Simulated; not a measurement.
# What other settings do to the phonons of Al (Fm-3m, 1 atom in the cell), part 2 of 2

Aim: a phonon run on Al (Fm-3m, 1 atom in the cell) at the usual settings, then tests of other inputs against it.

DFT LDA, scalar-relativistic, plane waves, norm-conserving pseudopotentials.

So far, highest frequency on the path or at a solved wavevector (cm⁻¹): step 2 (phonons on a q mesh) 337; step 3 (q mesh 2×2×2) 337.

**4. Test: Fermi-Dirac smearing 0.025 eV**

The change under test: Fermi-Dirac smearing 0.025 eV. Smearing changes how the states near the Fermi level or the gap screen a displacement. Against the base run the input also has a 2×2×2 q mesh.

File input.yaml:

```yaml
crystal:
  lattice:
    - [0.0, 1.9893351911, 1.9893351911]
    - [1.9893351911, 0.0, 1.9893351911]
    - [1.9893351911, 1.9893351911, 0.0]
  atoms:
    - { symbol: Al, position: [0.0, 0.0, 0.0] }
kpoints:
  mp_grid: { grid: [16, 16, 16] }
hamiltonian:
  xc: lda
  pseudopotentials: { kind: nc }
scf:
  occupations: { method: fermi_dirac, width: 0.025 }
output:
  eigenvalues: true
phonons:
  method: dfpt
  qmesh: [2, 2, 2]
  temperatures: { t_max: 1000, t_step: 50 }
  qpath:
    path:
      - [[0.0, 0.0, 0.0], [0.5, 0.0, 0.5], [0.625, 0.25, 0.625]]
      - [[0.375, 0.375, 0.75], [0.0, 0.0, 0.0], [0.5, 0.5, 0.5], [0.5, 0.25, 0.75], [0.5, 0.0, 0.5]]
    npoints: 10
```

The run is started by

```console
$ dft run input.yaml --threads 4 --pin off --max-ram 7168MiB --backend cpu --events-out ev --progress --plain --runs-dir out
```

What it wrote:

```text
[...]
Crystal: 1 atoms, lattice volume = 15.745 Å³
Basis set: ecut = 598.650497 eV, 531 PW (Γ), exchange–correlation on 48×48×48 points (8 copies of the dense FFT grid, shifted against one another)
Bands: 6, of which v1, the nominal top of the filled ones, is band 2 counted from 1 (1 counted from 0)
Symmetry: 48 space group operations
k-points: 145 of 4096
[...]
SCF iter   1: F=—  HF=-64.336744 eV  |F-HF|=—  |Δ(HF+E_count)|=         —  Δρ=2.22e-2  dr2=7.41e-2  ethr=3.10e-3  ⟨swp⟩=5.9  Hψ=8855  notcnv=0
[...]
SCF iter   6: F=-64.310897 eV  HF=-64.310897 eV  |F-HF|=8.53e-13  |Δ(HF+E_count)|=  3.31e-10  Δρ=2.57e-7  dr2=3.01e-12  ethr=1.00e-12  ⟨swp⟩=8.8  Hψ=4802  notcnv=0
SCF 1 converged in 6 iterations: F = -64.310897 eV  dr2 = 3.01e-12
[...]
SCF converged after 6 iterations
Free energy (F): -64.310897 eV
[...]
Internal energy: -64.310493 eV  (E = F + TS)
E sigma→0 (E₀):  -64.310695 eV
Entropy (-TS):   -0.000404 eV (-0.404 meV/atom)
Fermi energy:    8.228663 eV
[...]
--- Band table (eV; the first three rows and the last of 145) ---
[...]
ASR residual: 2.684e-4 → 0.000e0 eV/Å²; symmetrization residual: 5.421e-20 eV/Å²
  ASR residual per site (eV/Å²): 2.68e-4
  Γ frequencies (cm⁻¹): 0.00 0.00 0.00
--- Phonons (arbitrary-q DFPT): 3 irreducible q on the 2×2×2 mesh ---
[...]
interpolated dispersion: 62 rows × 3 modes
[...]
```

Wall time 15 s (4 threads of Arm Neoverse N1, shared host); peak memory 0.65 GiB; 32 s of CPU time.

Numbers from this step:

* sum-rule residual before enforcement: 2.68e-4 eV/Å²
* highest frequency on the path or at a solved wavevector: 337.7 cm⁻¹
* mean frequency: 212.6 cm⁻¹
* lowest mode on the q mesh (acoustic modes at Γ apart): 145.0 cm⁻¹

Frequencies (cm⁻¹) solved at each irreducible wavevector; negative means imaginary. Frequencies by wavevector, by row:

| q in reciprocal lattice units | star | mode 1 | mode 2 | mode 3 |
| --- | --- | --- | --- | --- |
| 0 0 0 | 1 | 0 | 0 | 0 |
| 0 0 -0.5 | 4 | 145 | 145 | 327.3 |
| 0 -0.5 -0.5 | 3 | 205.8 | 205.8 | 337.7 |

With Fermi-Dirac smearing 0.025 eV the modes at the wavevectors that both meshes hold move by up to 1.2 cm⁻¹.

**5. Test: Gaussian smearing 0.3 eV**

The change under test: Gaussian smearing 0.3 eV. Smearing changes how the states near the Fermi level or the gap screen a displacement. Against the base run the input also has a 2×2×2 q mesh.

input.yaml: that of step 4 with these lines changed.

```diff
@@ -13,3 +13,3 @@
 scf:
-  occupations: { method: fermi_dirac, width: 0.025 }
+  occupations: { method: gaussian, width: 0.3 }
 output:
```

What it wrote:

```text
[...]
Crystal: 1 atoms, lattice volume = 15.745 Å³
Basis set: ecut = 598.650497 eV, 531 PW (Γ), exchange–correlation on 48×48×48 points (8 copies of the dense FFT grid, shifted against one another)
Bands: 6, of which v1, the nominal top of the filled ones, is band 2 counted from 1 (1 counted from 0)
Symmetry: 48 space group operations
k-points: 145 of 4096
[...]
SCF iter   1: F=—  HF=-64.343266 eV  |F-HF|=—  |Δ(HF+E_count)|=         —  Δρ=2.22e-2  dr2=7.41e-2  ethr=3.10e-3  ⟨swp⟩=5.2  Hψ=8047  notcnv=0
[...]
SCF iter   6: F=-64.317395 eV  HF=-64.317395 eV  |F-HF|=2.13e-13  |Δ(HF+E_count)|=  5.68e-10  Δρ=8.53e-8  dr2=1.06e-12  ethr=1.00e-12  ⟨swp⟩=7.3  Hψ=5382  notcnv=0
SCF 1 converged in 6 iterations: F = -64.317395 eV  dr2 = 1.06e-12
[...]
SCF converged after 6 iterations
Free energy (F): -64.317395 eV
[...]
Internal energy: -64.302314 eV  (E = F + TS)
E sigma→0 (E₀):  -64.309854 eV
Entropy (-TS):   -0.015081 eV (-15.081 meV/atom)
Fermi energy:    8.231871 eV
[...]
--- Band table (eV; the first three rows and the last of 145) ---
[...]
ASR residual: 1.674e-5 → 0.000e0 eV/Å²; symmetrization residual: 3.388e-21 eV/Å²
  ASR residual per site (eV/Å²): 1.67e-5
  Γ frequencies (cm⁻¹): 0.00 0.00 0.00
--- Phonons (arbitrary-q DFPT): 3 irreducible q on the 2×2×2 mesh ---
[...]
interpolated dispersion: 62 rows × 3 modes
[...]
```

Elapsed: 16 s, on 4 threads; peak memory 0.66 GiB.

Numbers from this step:

| Property | Result |
| --- | --- |
| sum-rule residual before enforcement | 1.67e-5 eV/Å² |
| highest frequency on the path or at a solved wavevector | 330.7 cm⁻¹ |
| mean frequency | 210.8 cm⁻¹ |
| lowest mode on the q mesh (acoustic modes at Γ apart) | 144.4 cm⁻¹ |

Frequencies (cm⁻¹) solved at each irreducible wavevector; negative means imaginary. Frequencies by wavevector, by row:

```csv
q in reciprocal lattice units,star,mode 1,mode 2,mode 3
0 0 0,1,0,0,0
0 0 -0.5,4,144.4,144.4,330.7
0 -0.5 -0.5,3,202,202,329
```

With Gaussian smearing 0.3 eV the modes at the wavevectors that both meshes hold move by up to 8.1 cm⁻¹.

**6. Test: fixed occupations**

The change under test: fixed occupations. Fixed occupations suit insulators. Against the base run the input also has a 2×2×2 q mesh and a cap on SCF iterations.

input.yaml: that of step 5 with these lines changed.

```diff
@@ -13,3 +13,4 @@
 scf:
-  occupations: { method: gaussian, width: 0.3 }
+  occupations: { method: fixed }
+  max_iter: 70
 output:
```

What it wrote:

```text
Error: inconsistent input (scf.occupations.method, magnetization): a σ = 0 step fill (method: fixed, or a smearing width below the step floor) cannot realise an odd electron count (3) without a locked total moment — the per-k integer fill puts the same N_el/2 bands in each spin channel; set magnetization.spin_polarized: true with magnetization.spin_locking.lock_magnetization: hard and an odd magnetization.initial_magnetization (the unpaired electron then fills one channel), or use a smearing method with a finite width, such as fermi_dirac
```

It took 0.07 s on 4 threads; peak memory 0.14 GiB.

The input was rejected at the start.

The program's message: “Error: inconsistent input (scf.occupations.method, magnetization): a σ = 0 step fill (method: fixed, or a smearing width below the step floor) cannot realise an odd electron count (3) without a locked …”

The fault put into the input: fixed occupations on a metal.

**7. Results**

```yaml
highest_frequency_base_4x4x4: 337 cm⁻¹
highest_frequency_response_accuracy_high_2x2x2: 337 cm⁻¹
highest_frequency_fermi_dirac_smearing_0p025_ev_2x2x2: 338 cm⁻¹
highest_frequency_gaussian_smearing_0p3_ev_2x2x2: 331 cm⁻¹
```

Of the tests that ran, the largest move (8.1 cm⁻¹) comes with Gaussian smearing 0.3 eV. With response accuracy high the modes at the wavevectors that both meshes hold move by less than 0.1 cm⁻¹. With Fermi-Dirac smearing 0.025 eV the modes at the wavevectors that both meshes hold move by up to 1.2 cm⁻¹. With Gaussian smearing 0.3 eV the modes at the wavevectors that both meshes hold move by up to 8.1 cm⁻¹. With fixed occupations the run was refused at the start: fixed occupations on a metal. With no gap, or one that is small against the smearing, the frequencies hang on the k mesh and the smearing, most of all near Kohn anomalies. A phonon run warned that its eigensolver left some bands unconverged in a pass. These are harmonic frequencies at zero temperature: anharmonic shifts, linewidths and thermal expansion are left out.

[Logs are printed without paths, hosts, clocks, repeated set-up lines and the standing remarks that a program may print on its own settings, such as how far it seeks lower states.]

[Hosts, paths, dates, database ids (printed as entryN), source tags and the programs' standing remarks are cut or masked in the printed files.]
